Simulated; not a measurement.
## Collinear magnetic orders of RbFeF3

Aim: find out whether RbFeF3 carries moments, and which collinear order costs least.

Calculated with an electronic-structure code; PBE with U = 4.5 eV on Fe d; plane-wave spin-polarised DFT, collinear, PAW, self-consistent single point; PAW set soft_1.

## (1) Set-up

The structure is cubic, space group Pm-3m (No. 221). Conventional cell: a = 4.221 Å, b = 4.221 Å, c = 4.221 Å, α = 90.00°, β = 90.00°, γ = 90.00°. Rb has 12 F at 2.98 Å nearest. Fe has 6 F at 2.11 Å nearest. F has 2 Fe at 2.11 Å and 4 Rb at 2.98 Å nearest. Farther neighbours and most contacts between anions are not listed.

## (2) Start 1: ferro +

The first start has every moment pointing the same way.

The input, input.yaml:

```yaml
crystal:
  lattice:
    - [4.220695, 0.0, 0.0]
    - [0.0, 4.220695, 0.0]
    - [0.0, 0.0, 4.220695]
  atoms:
    - { symbol: Rb, position: [0.0, 0.0, 0.0] }
    - { symbol: Fe, position: [0.5, 0.5, 0.5], spin: 4.0 }
    - { symbol: F, position: [0.0, 0.5, 0.5] }
    - { symbol: F, position: [0.5, 0.0, 0.5] }
    - { symbol: F, position: [0.5, 0.5, 0.0] }
magnetization:
  spin_polarized: true
kpoints:
  mp_grid: { grid: [6, 6, 6] }
hamiltonian:
  xc: pbe
  hubbard:
    sites: [{ species: Fe, l: d, u_eff: 4.5 }]
    projectors: ortho-atomic
  pseudopotentials: { kind: paw, paw: { folder: soft_1 } }
scf:
  occupations: { method: fermi_dirac, width: 0.05 }
checkpoint:
  write: ground.run
  compress: false
  write_wavefunctions: false
  write_every: 100000
```

Command:

```
$ dft run input.yaml --threads 4 --pin off --max-ram 8192MiB --backend cpu --events-out ev --progress --plain --runs-dir out
```

Numbers of over 12 decimals in the logs are rounded to 6 here.

The log of the run:

```text
Engine: dft, x86_64-unknown-linux-gnu
Pseudopotentials: kind: paw
Pseudopotential: Rb, paw, valence charge 9, recommended cutoff 420 eV (normal), soft_1/Rb.paw
Pseudopotential: Fe, paw, valence charge 16, recommended cutoff 420 eV (normal), soft_1/Fe.paw
Pseudopotential: F, paw, valence charge 7, recommended cutoff 420 eV (normal), soft_1/F.paw
Functional definition: PBE
  parameter kappa = 0.804
  parameter beta = 0.066725
  exchange = pbe_x(kappa = kappa, mu = beta*pi^2/3)
  correlation = pbe_c(beta = beta)
Crystal: 5 atoms, lattice volume = 75.189 Å³
Basis set: ecut = 420 eV, 1419 PW (Γ)
Bands: 30, of which v1, the nominal top of the filled ones, is band 23 counted from 1 (22 counted from 0)
Symmetry: 48 space group operations
Space group: Pm-3m (ITA 221), of the structure as read, at distance tolerance 4.2e-5 Å
Magnetic group: BNS 221.92 (UNI 1594), of the structure as read, at distance tolerance 4.2e-5 Å
k-points: 20 of 216
Non-local potential: Rb, projectors of the file, l = 0: 3, l = 1: 2, l = 2: 2
Non-local potential: Fe, projectors of the file, l = 0: 3, l = 1: 2, l = 2: 3, l = 3: 1
Non-local potential: F, projectors of the file, l = 0: 2, l = 1: 2, l = 2: 1
PAW form: soft (Blöchl's): semilocal exchange-correlation on the pseudo side does not see the compensation charge
PAW one-centre angular grid: Rb, 110 points (default); XC on 64 Gauss nodes
PAW one-centre angular grid: Fe, 590 points (default); XC on 64 Gauss nodes
PAW one-centre angular grid: F, 110 points (default); XC on 64 Gauss nodes
Initial density: superposition of atomic densities (chi_scale 0.1, normalization cell, long waves kept (reshape's long-wave potential 0.00 eV rms))
Starting moments: Σ|m| = 4 μB on 1 of 5 sites
Initial wavefunctions: pseudopotential atomic-orbital guess
Functional: x = pbe(κ = 0.804, μ = 0.219515), c = pbe(β = 0.066725)
SCF iter   1: F=—  HF=-10188.461530 eV  |F-HF|=—  |Δ(HF+E_count)|=         —  Δρ=3.99e-1 (↑1.51e-1 ↓3.99e-1)  dr2=1.98e2  dr2_m=1.64e1  M=1.059 μB ∫|m|=1.066 μB  β_m=0.30  ethr=3.10e-3  ⟨swp⟩=6.2  Hψ=5186  notcnv=0
preconditioner: auto → Kerker (q_TF=auto, 2.514 Å⁻¹)  [metal: Δε(μ)=0.007 eV  Ē_g=13.286 eV  σ=0.050 eV  W_gap=0.04  n_scr=18 (ndim 8)  ℏωp=25.7 eV  f_vac=0.007  D(μ)=10.01/eV (n_scr^D=146)]
spin=Collinear: Kerker preconditioning applied to the charge; magnetization (m = ρ↑ − ρ↓) channel mixes plain (no charge-response kernel on spin).
SCF iter   2: F=—  HF=-10175.754651 eV  |F-HF|=—  |Δ(HF+E_count)|=    1.27e1  Δρ=1.00e-1 (↑5.56e-2 ↓1.00e-1)  dr2=8.09e0  dr2_m=1.31e0  M=4.173 μB ∫|m|=4.174 μB  β_m=1.00  ethr=3.10e-3  ⟨swp⟩=4.0  Hψ=3598  notcnv=0  defer=44
SCF iter   3: F=—  HF=-10173.620969 eV  |F-HF|=—  |Δ(HF+E_count)|=    2.13e0  Δρ=3.19e-2 (↑3.07e-2 ↓3.19e-2)  dr2=2.00e0  dr2_m=2.33e-3  M=4.009 μB ∫|m|=4.019 μB  β_m=1.00  ethr=3.10e-3  ⟨swp⟩=2.9  Hψ=2766  notcnv=0  defer=34
SCF iter   4: F=—  HF=-10173.942090 eV  |F-HF|=—  |Δ(HF+E_count)|=   3.21e-1  Δρ=1.71e-2 (↑1.71e-2 ↓1.28e-2)  dr2=6.29e-1  dr2_m=1.78e-2  M=4.000 μB ∫|m|=4.007 μB  β_m=0.30  ethr=3.10e-3  ⟨swp⟩=2.8  Hψ=2726  notcnv=0  defer=46
Mixer restart at iter 4: flushing history
spin-set hold released at iteration 4 (site moments contracting): the magnetisation degrees of freedom join the quasi-Newton model from the next iteration; the mixer history was flushed
SCF iter   5: F=—  HF=-10173.936151 eV  |F-HF|=—  |Δ(HF+E_count)|=   5.94e-3  Δρ=7.31e-3 (↑7.31e-3 ↓6.23e-3)  dr2=2.55e-1  dr2_m=6.10e-3  M=4.000 μB ∫|m|=4.013 μB  β_m=0.47  ethr=1.37e-3  ⟨swp⟩=2.2  Hψ=2043  notcnv=0  defer=55
SCF iter   6: F=—  HF=-10174.074260 eV  |F-HF|=—  |Δ(HF+E_count)|=   1.38e-1  Δρ=4.49e-3 (↑3.99e-3 ↓4.49e-3)  dr2=1.22e-1  dr2_m=1.87e-3  M=4.000 μB ∫|m|=4.016 μB  β_m=0.65  ethr=5.54e-4  ⟨swp⟩=2.2  Hψ=1901  notcnv=0  defer=59
SCF iter   7: F=—  HF=-10174.062370 eV  |F-HF|=—  |Δ(HF+E_count)|=   1.19e-2  Δρ=1.87e-3 (↑1.87e-3 ↓1.87e-3)  dr2=2.85e-2  dr2_m=1.47e-5  M=4.000 μB ∫|m|=4.017 μB  β_m=0.82  ethr=2.65e-4  ⟨swp⟩=2.9  Hψ=2233  notcnv=0  defer=55
SCF iter   8: F=—  HF=-10174.055487 eV  |F-HF|=—  |Δ(HF+E_count)|=   6.88e-3  Δρ=8.73e-4 (↑6.25e-4 ↓8.73e-4)  dr2=3.07e-3  dr2_m=7.22e-5  M=4.000 μB ∫|m|=4.015 μB  β_m=0.91  ethr=6.19e-5  ⟨swp⟩=2.6  Hψ=2061  notcnv=0  defer=55
SCF iter   9: F=—  HF=-10174.054710 eV  |F-HF|=—  |Δ(HF+E_count)|=   7.76e-4  Δρ=7.05e-4 (↑7.05e-4 ↓6.77e-4)  dr2=7.68e-4  dr2_m=4.01e-6  M=4.000 μB ∫|m|=4.015 μB  β_m=0.78  ethr=6.68e-6  ⟨swp⟩=2.4  Hψ=2141  notcnv=0  defer=53
[...]
SCF 1 converged in 13 iterations: F = -10174.054593 eV  dr2 = 2.67e-8
  greatest PAW one-centre occupation: 1.003 electrons in one spin orbital (limit 2), on the Fe atom at site 1 (counted from 0), in its partial waves of l = 1
Symmetry: 12 space group operations
k-points: 32 of 216
Initial density: read from a saved state, or passed on in memory by an earlier SCF of this step, an earlier step, the calling program or the single point that the run made first
Starting moments: Σ|m| = 4 μB on 1 of 5 sites; this step starts from the density that it was given
[...]
preconditioner: auto → Resta (q_TF=auto, 2.514 Å⁻¹)  ε∞=3.8  [insulator: Δε(μ)=3.059 eV  Ē_g=15.767 eV  σ=0.050 eV  W_gap=1.00  n_scr=18 (ndim 8)  ℏωp=26.4 eV  f_vac=0.058  D(μ)=0.00/eV (n_scr^D=0)  ε∞_Penn≈3.8]
spin=Collinear: Resta preconditioning applied to the charge; magnetization (m = ρ↑ − ρ↓) channel mixes plain (no charge-response kernel on spin).
[...]
SCF 2 converged in 7 iterations: F = -10175.361531 eV  dr2 = 2.33e-10
Symmetry: 8 space group operations
k-points: 52 of 216
[...]
spin=Collinear: Resta preconditioning applied to the charge; magnetization (m = ρ↑ − ρ↓) channel mixes plain (no charge-response kernel on spin).
[...]
SCF 3 converged in 7 iterations: F = -10175.383009 eV  dr2 = 1.98e-10
[...]
SCF iter   1: F=—  HF=-10175.383009 eV  |F-HF|=—  |Δ(HF+E_count)|=         —  Δρ=1.17e-6 (↑1.17e-6 ↓6.59e-7)  dr2=9.03e-10  dr2_m=2.66e-10  M=4.000 μB ∫|m|=4.007 μB  β_m=0.30  ethr=2.11e-7  ⟨swp⟩=3.6  Hψ=21803  notcnv=0
eigensolver tolerance schedule: the retry pair's looser diagonalisation over-reported the residual by 107413.00 of it (diagonalisation noise at an unbounded share of the residual, at the tolerance the schedule requests for it); recorded, not acted on — ethr = c·dr2/N_el stays at c = 1.0e-1
preconditioner: auto → Resta (q_TF=auto, 2.514 Å⁻¹)  ε∞=3.8  [insulator: Δε(μ)=3.225 eV  Ē_g=15.768 eV  σ=0.050 eV  W_gap=1.00  n_scr=18 (ndim 8)  ℏωp=26.4 eV  f_vac=0.056  D(μ)=0.00/eV (n_scr^D=0)  ε∞_Penn≈3.8]
spin=Collinear: Resta preconditioning applied to the charge; magnetization (m = ρ↑ − ρ↓) channel mixes plain (no charge-response kernel on spin).
SCF iter   2: F=-10175.383009 eV  HF=-10175.383009 eV  |F-HF|=2.00e-11  |Δ(HF+E_count)|=   9.00e-8  Δρ=6.05e-7 (↑3.08e-7 ↓6.05e-7)  dr2=9.43e-11  dr2_m=1.28e-10  M=4.000 μB ∫|m|=4.007 μB  ethr=1.96e-12  ⟨swp⟩=7.3  Hψ=14594  notcnv=0
SCF 4 converged in 2 iterations: F = -10175.383009 eV  dr2 = 9.43e-11
Symmetry: 4 space group operations
k-points: 80 of 216
Initial wavefunctions: those read from a saved state, or passed on in memory by an earlier step or the calling program
iter 1 solved again at ethr=1.00e-12 eV; its pass at ethr=2.17e-6 eV (dr2=9.46e-11 eV) is discarded
SCF iter   1: F=—  HF=-10175.383009 eV  |F-HF|=—  |Δ(HF+E_count)|=         —  Δρ=6.05e-7 (↑3.08e-7 ↓6.05e-7)  dr2=9.46e-11  dr2_m=1.28e-10  M=4.000 μB ∫|m|=4.007 μB  ethr=1.00e-12  ⟨swp⟩=1.0  Hψ=23954  notcnv=0
spin=Collinear: Resta preconditioning applied to the charge; magnetization (m = ρ↑ − ρ↓) channel mixes plain (no charge-response kernel on spin).
SCF iter   2: F=—  HF=-10175.383009 eV  |F-HF|=—  |Δ(HF+E_count)|=   3.02e-9  Δρ=1.42e-5 (↑9.92e-6 ↓1.42e-5)  dr2=1.34e-7  dr2_m=4.29e-8  M=4.000 μB ∫|m|=4.007 μB  ethr=2.17e-6  ⟨swp⟩=1.0  Hψ=16082  notcnv=0
SCF iter   3: F=-10175.383009 eV  HF=-10175.383009 eV  |F-HF|=8.10e-9  |Δ(HF+E_count)|=   4.92e-9  Δρ=2.81e-6 (↑2.81e-6 ↓2.23e-6)  dr2=8.42e-9  dr2_m=7.46e-10  M=4.000 μB ∫|m|=4.007 μB  ethr=2.17e-10  ⟨swp⟩=1.0  Hψ=10723  notcnv=0
an SCF along what the orbitals of the run's state read of its open shells (or to have them read: on a GPU, or by another smearing), with 44 of the crystal's symmetry operations given up (80 k-points in place of 20), reached no lower state that the run goes on to. This is no proof of a minimum
k-points: 68 of 216
iter 1 solved again at ethr=1.00e-12 eV; its pass at ethr=2.17e-6 eV (dr2=9.46e-11 eV) is discarded
SCF iter   1: F=—  HF=-10175.383009 eV  |F-HF|=—  |Δ(HF+E_count)|=         —  Δρ=6.05e-7 (↑3.08e-7 ↓6.05e-7)  dr2=9.46e-11  dr2_m=1.28e-10  M=4.000 μB ∫|m|=4.007 μB  ethr=1.00e-12  ⟨swp⟩=1.0  Hψ=20398  notcnv=0
spin=Collinear: Resta preconditioning applied to the charge; magnetization (m = ρ↑ − ρ↓) channel mixes plain (no charge-response kernel on spin).
SCF iter   2: F=—  HF=-10175.383009 eV  |F-HF|=—  |Δ(HF+E_count)|=   6.87e-8  Δρ=9.12e-6 (↑5.36e-6 ↓9.12e-6)  dr2=8.23e-8  dr2_m=6.65e-9  M=4.000 μB ∫|m|=4.007 μB  ethr=2.17e-10  ⟨swp⟩=2.0  Hψ=16814  notcnv=0
SCF iter   3: F=-10175.383009 eV  HF=-10175.383009 eV  |F-HF|=1.57e-9  |Δ(HF+E_count)|=   6.55e-8  Δρ=1.36e-6 (↑1.36e-6 ↓9.84e-7)  dr2=1.98e-9  dr2_m=1.52e-10  M=4.000 μB ∫|m|=4.007 μB  ethr=2.17e-10  ⟨swp⟩=1.0  Hψ=9741  notcnv=0
an SCF along what the orbitals of the run's state read of its open shells (or to have them read: on a GPU, or by another smearing), with 44 of the crystal's symmetry operations given up (68 k-points in place of 20), reached no lower state that the run goes on to. This is no proof of a minimum
SCF converged after 2 iterations
Magnetization: 4.0000 μB (25.0000 up, 21.0000 down)
Absolute magnetization: 4.0074 μB (∫|ρ↑−ρ↓|, with the PAW one-centre terms)
Spin contamination: 0.0040 ħ² per cell (⟨S²⟩ above its minimum at these occupations)
Per-site moments (μB) at R_I (Å): [(5.7604423367113874e-5, 1.231099), (3.504307, 0.870518), (0.049459, 0.870518), (0.041413, 0.870518), (0.049459, 0.870518)]
Free energy (F): -10175.383009 eV
Harris-Foulkes:  -10175.383009 eV  (|F-HF|=2.00e-11)
Internal energy: -10175.383009 eV  (E = F + TS)
E sigma→0 (E₀):  -10175.383009 eV
Fermi energy:    7.571845 eV
--- Per-component energies (eV) ---
  E_band       = -538.624818
  E_kinetic    = 1094.337200
  E_local      = -5622.057681  (includes V_loc(G=0)·N_el)
  E_nonlocal   = 750.118281
  E_hartree    = 2201.969873
  E_xc         = -462.787475
  E_vxc        = -563.473837  (∫ρ·V_xc dr)
  E_hubbard    = 0.463247  (on-site DFT+U / exact-exchange correction)
  E_vhub       = -13.005743  (the Hubbard potential's part of the band-sum identity)
  E_paw        = -4623.178276  (= ΣΔE_a)
  E_vpaw       = -588.483962  (= ΣTr[D̂ρ^β])
  E_aug_tail   = 0.001145  (compensation charges beyond the density's cutoff)
  E_ewald      = -3514.249323
  E_smearing   = -0.000000  (= −TS)
  E_closure    = -0.000000  (closes the sum)
  Σ components = -10175.383009   (vs F -10175.383009, Δ=0.00e0)
--- Band table (eV; the first three rows and the last of 104) ---
  k-point 0 ↑: bands = [... 19 lower, 2.7191, 2.7217, 2.8754, 2.9847, 3.0041, 3.0376, 9.1454, 13.0026, ... 3 higher]
  k-point 1 ↑: bands = [... 19 lower, 2.7142, 2.8277, 2.8476, 3.0120, 3.1587, 3.2678, 9.6309, 13.2299, ... 3 higher]
  k-point 2 ↑: bands = [... 19 lower, 2.6365, 2.7813, 2.8695, 3.1298, 3.5946, 3.6283, 10.8381, 13.3938, ... 3 higher]
  k-point 51 ↓: bands = [... 19 lower, 3.3306, 5.9204, 10.1348, 10.2603, 11.2547, 12.0904, 13.0298, 13.0821, ... 3 higher]
Occupation matrices written to <dir>
```

Run time: 78 s. Hardware: 4 threads of Intel Xeon Platinum 8259CL at 2.50GHz (Skylake/Cascade Lake), shared host; peak memory 1.2 GiB.

Reading the cycles: dr2 is the Hartree energy of the density residual (eV), the measure of convergence; HF is the Harris–Foulkes estimate of the energy, which meets the free energy F at convergence.

Site moment by atom:

```
atom  site moment (μB)
 Rb1              0.00
 Fe2              3.50
  F3              0.05
  F4              0.04
  F5              0.05
```

The run ends ferromagnetic, with moments up to 3.50 μB.

## (3) Start 2: antiferro q=(1/2,1/2,1/2) +−

Wavevectors q are in fractions of the reciprocal vectors of the first cell as typed.

Now an order with opposed moments, at the same cutoff and smearing.

To compare like with like, the orbital state of the lowest run so far is carried over.

This order needs a doubled cell of 10 atoms.

The input, input.yaml:

```yaml
crystal:
  lattice:
    - [8.44139, 0.0, 0.0]
    - [4.220695, 4.220695, 0.0]
    - [4.220695, 0.0, 4.220695]
  atoms:
    - { symbol: Rb, position: [0.0, 0.0, 0.0] }
    - { symbol: Rb, position: [0.5, 0.0, 0.0] }
    - { symbol: Fe, position: [0.75, 0.5, 0.5], spin: 4.0 }
    - { symbol: Fe, position: [0.25, 0.5, 0.5], spin: -4.0 }
    - { symbol: F, position: [0.5, 0.5, 0.5] }
    - { symbol: F, position: [0.0, 0.5, 0.5] }
    - { symbol: F, position: [0.0, 0.0, 0.5] }
    - { symbol: F, position: [0.5, 0.0, 0.5] }
    - { symbol: F, position: [0.0, 0.5, 0.0] }
    - { symbol: F, position: [0.5, 0.5, 0.0] }
magnetization:
  spin_polarized: true
kpoints:
  mp_grid: { grid: [3, 6, 6] }
hamiltonian:
  xc: pbe
  hubbard:
    occupation_matrices:
      a1_more:
        matrix:
          - [0.9963, 0.0, 0.0, 0.0, 0.0]
          - [0.0, 0.998, 0.0, 0.0, 0.0]
          - [0.0, 0.0, 0.998, 0.0, 0.0]
          - [0.0, 0.0, 0.0, 0.9963, 0.0]
          - [0.0, 0.0, 0.0, 0.0, 0.998]
      a1_less:
        matrix:
          - [0.0769, 0.0022, 0.0, -0.0025, 0.0]
          - [0.0022, 0.0268, 0.0, 0.0038, 0.0]
          - [0.0, 0.0, 0.512, 0.0, -0.4843]
          - [-0.0025, 0.0038, 0.0, 0.074, 0.0]
          - [0.0, 0.0, -0.4843, 0.0, 0.512]
    sites:
      - { site: 2, l: d, u_eff: 4.5, starting_ns: [{ spin: up, occupation_matrix: a1_more }, { spin: down, occupation_matrix: a1_less }] }
      - { site: 3, l: d, u_eff: 4.5, starting_ns: [{ spin: up, occupation_matrix: a1_less }, { spin: down, occupation_matrix: a1_more }] }
    projectors: ortho-atomic
  pseudopotentials: { kind: paw, paw: { folder: soft_1 } }
scf:
  occupations: { method: fermi_dirac, width: 0.05 }
  lower_state_search: "off"
checkpoint:
  write: ground.run
  compress: false
  write_wavefunctions: false
  write_every: 100000
```

The log of the run:

```text
Warning: crystal.symmetry: narrowed to the stabiliser of the occupation matrices — unitary ops 48 → 4, anti-unitary 48 → 4; lowered by the specified shells (site 2, l: d), (site 3, l: d); largest admitted image defect 4.4e-16, smallest excluded 9.9e-6 — at a rounding scale rather than a splitting's, so precision (not physics) most likely lowered the group: (i) a fixed point transcribed at too few decimals — re-emit the block at full precision (to 7 decimals or more, rounded to nearest) from a symmetrised source (a converged report's `n_mat` / `n_mat_spinor`) (of a frozen-density pass: in the run whose state it reads); [rest of the remark cut]
[...]
Crystal: 10 atoms, lattice volume = 150.377 Å³
Basis set: ecut = 420 eV, 2891 PW (Γ)
Bands: 60, of which v1, the nominal top of the filled ones, is band 46 counted from 1 (45 counted from 0)
Symmetry: 4 space group operations
k-points: 40 of 108
[...]
Starting moments: Σ|m| = 8 μB on 2 of 10 sites
[...]
SCF iter   1: F=—  HF=-20375.767185 eV  |F-HF|=—  |Δ(HF+E_count)|=         —  Δρ=2.83e-1 (↑2.83e-1 ↓2.83e-1)  dr2=3.53e2  dr2_m=2.74e1  M=0.000 μB ∫|m|=1.728 μB  β_m=0.30  ethr=3.10e-3  ⟨swp⟩=6.3  Hψ=9310  notcnv=0  defer=34
[...]
SCF iter  13: F=-20350.829648 eV  HF=-20350.829648 eV  |F-HF|=1.18e-8  |Δ(HF+E_count)|=   5.21e-8  Δρ=1.30e-6 (↑1.30e-6 ↓1.30e-6)  dr2=7.93e-9  dr2_m=9.21e-11  M=0.000 μB ∫|m|=7.736 μB  ethr=1.09e-10  ⟨swp⟩=1.0  Hψ=5936  notcnv=0
SCF 1 converged in 13 iterations: F = -20350.829648 eV  dr2 = 7.93e-9
[...]
SCF converged after 13 iterations
Magnetization: 0.0000 μB (46.0000 up, 46.0000 down)
Absolute magnetization: 7.7390 μB (∫|ρ↑−ρ↓|, with the PAW one-centre terms)
[...]
Per-site moments (μB) at R_I (Å): [(-1.3875243153120848e-17, 1.231099), (1.3875243153120836e-17, 1.231099), (3.482727, 0.870518), (-3.482727, 0.870518), (-3.1429424923337467e-16, 0.870518), (3.5468108934295305e-16, 0.870518), (-2.052531965898618e-16, 0.870518), (2.0525319658986171e-16, 0.870518), (-1.2567478626248345e-17, 0.870518), (1.2612202593791278e-17, 0.870518)]
Free energy (F): -20350.829648 eV
[...]
Internal energy: -20350.829648 eV  (E = F + TS)
E sigma→0 (E₀):  -20350.829648 eV
Fermi energy:    7.613805 eV
[...]
--- Specified on-site occupations, and those of the state reported ---
  electrons in the specified blocks: 12.3766 specified, 12.4079 found
  site 2 (l=d) ↓: largest change of an orbital's occupation 0.0073; electrons 1.2017 specified, 1.2160 found; spectral distance 0.0097
  site 3 (l=d) ↑: largest change of an orbital's occupation 0.0073; electrons 1.2017 specified, 1.2160 found; spectral distance 0.0097
[...]
Occupation matrices written to <dir>
```

Run time: 12 s. Hardware: 4 threads; peak memory 0.99 GiB; 44 s of CPU time.

Site moment by atom:

```
atom  site moment (μB)
 Rb1              0.00
 Rb2              0.00
 Fe3              3.48
 Fe4             -3.48
  F5              0.00
  F6              0.00
  F7              0.00
  F8              0.00
  F9              0.00
 F10              0.00
```

The run ends antiferromagnetic, with moments up to 3.48 μB, 6.36 meV an atom below the first run in free energy.

(Part 1 of 2 ends here.)

[Logs and program files are shortened in this print: banners, set-up blocks, solver, clock and traceback lines can be left out without a mark of their own.]

[Logs are printed without paths, hosts, clocks, repeated set-up lines and the standing remarks that a program may print on its own settings, such as how far it seeks lower states.]

[Hosts, paths, dates, database ids (printed as entryN), source tags and the programs' standing remarks are cut or masked in the printed files.]

[Where a cell is said to come from a database of computed structures, the database is the Materials Project.]
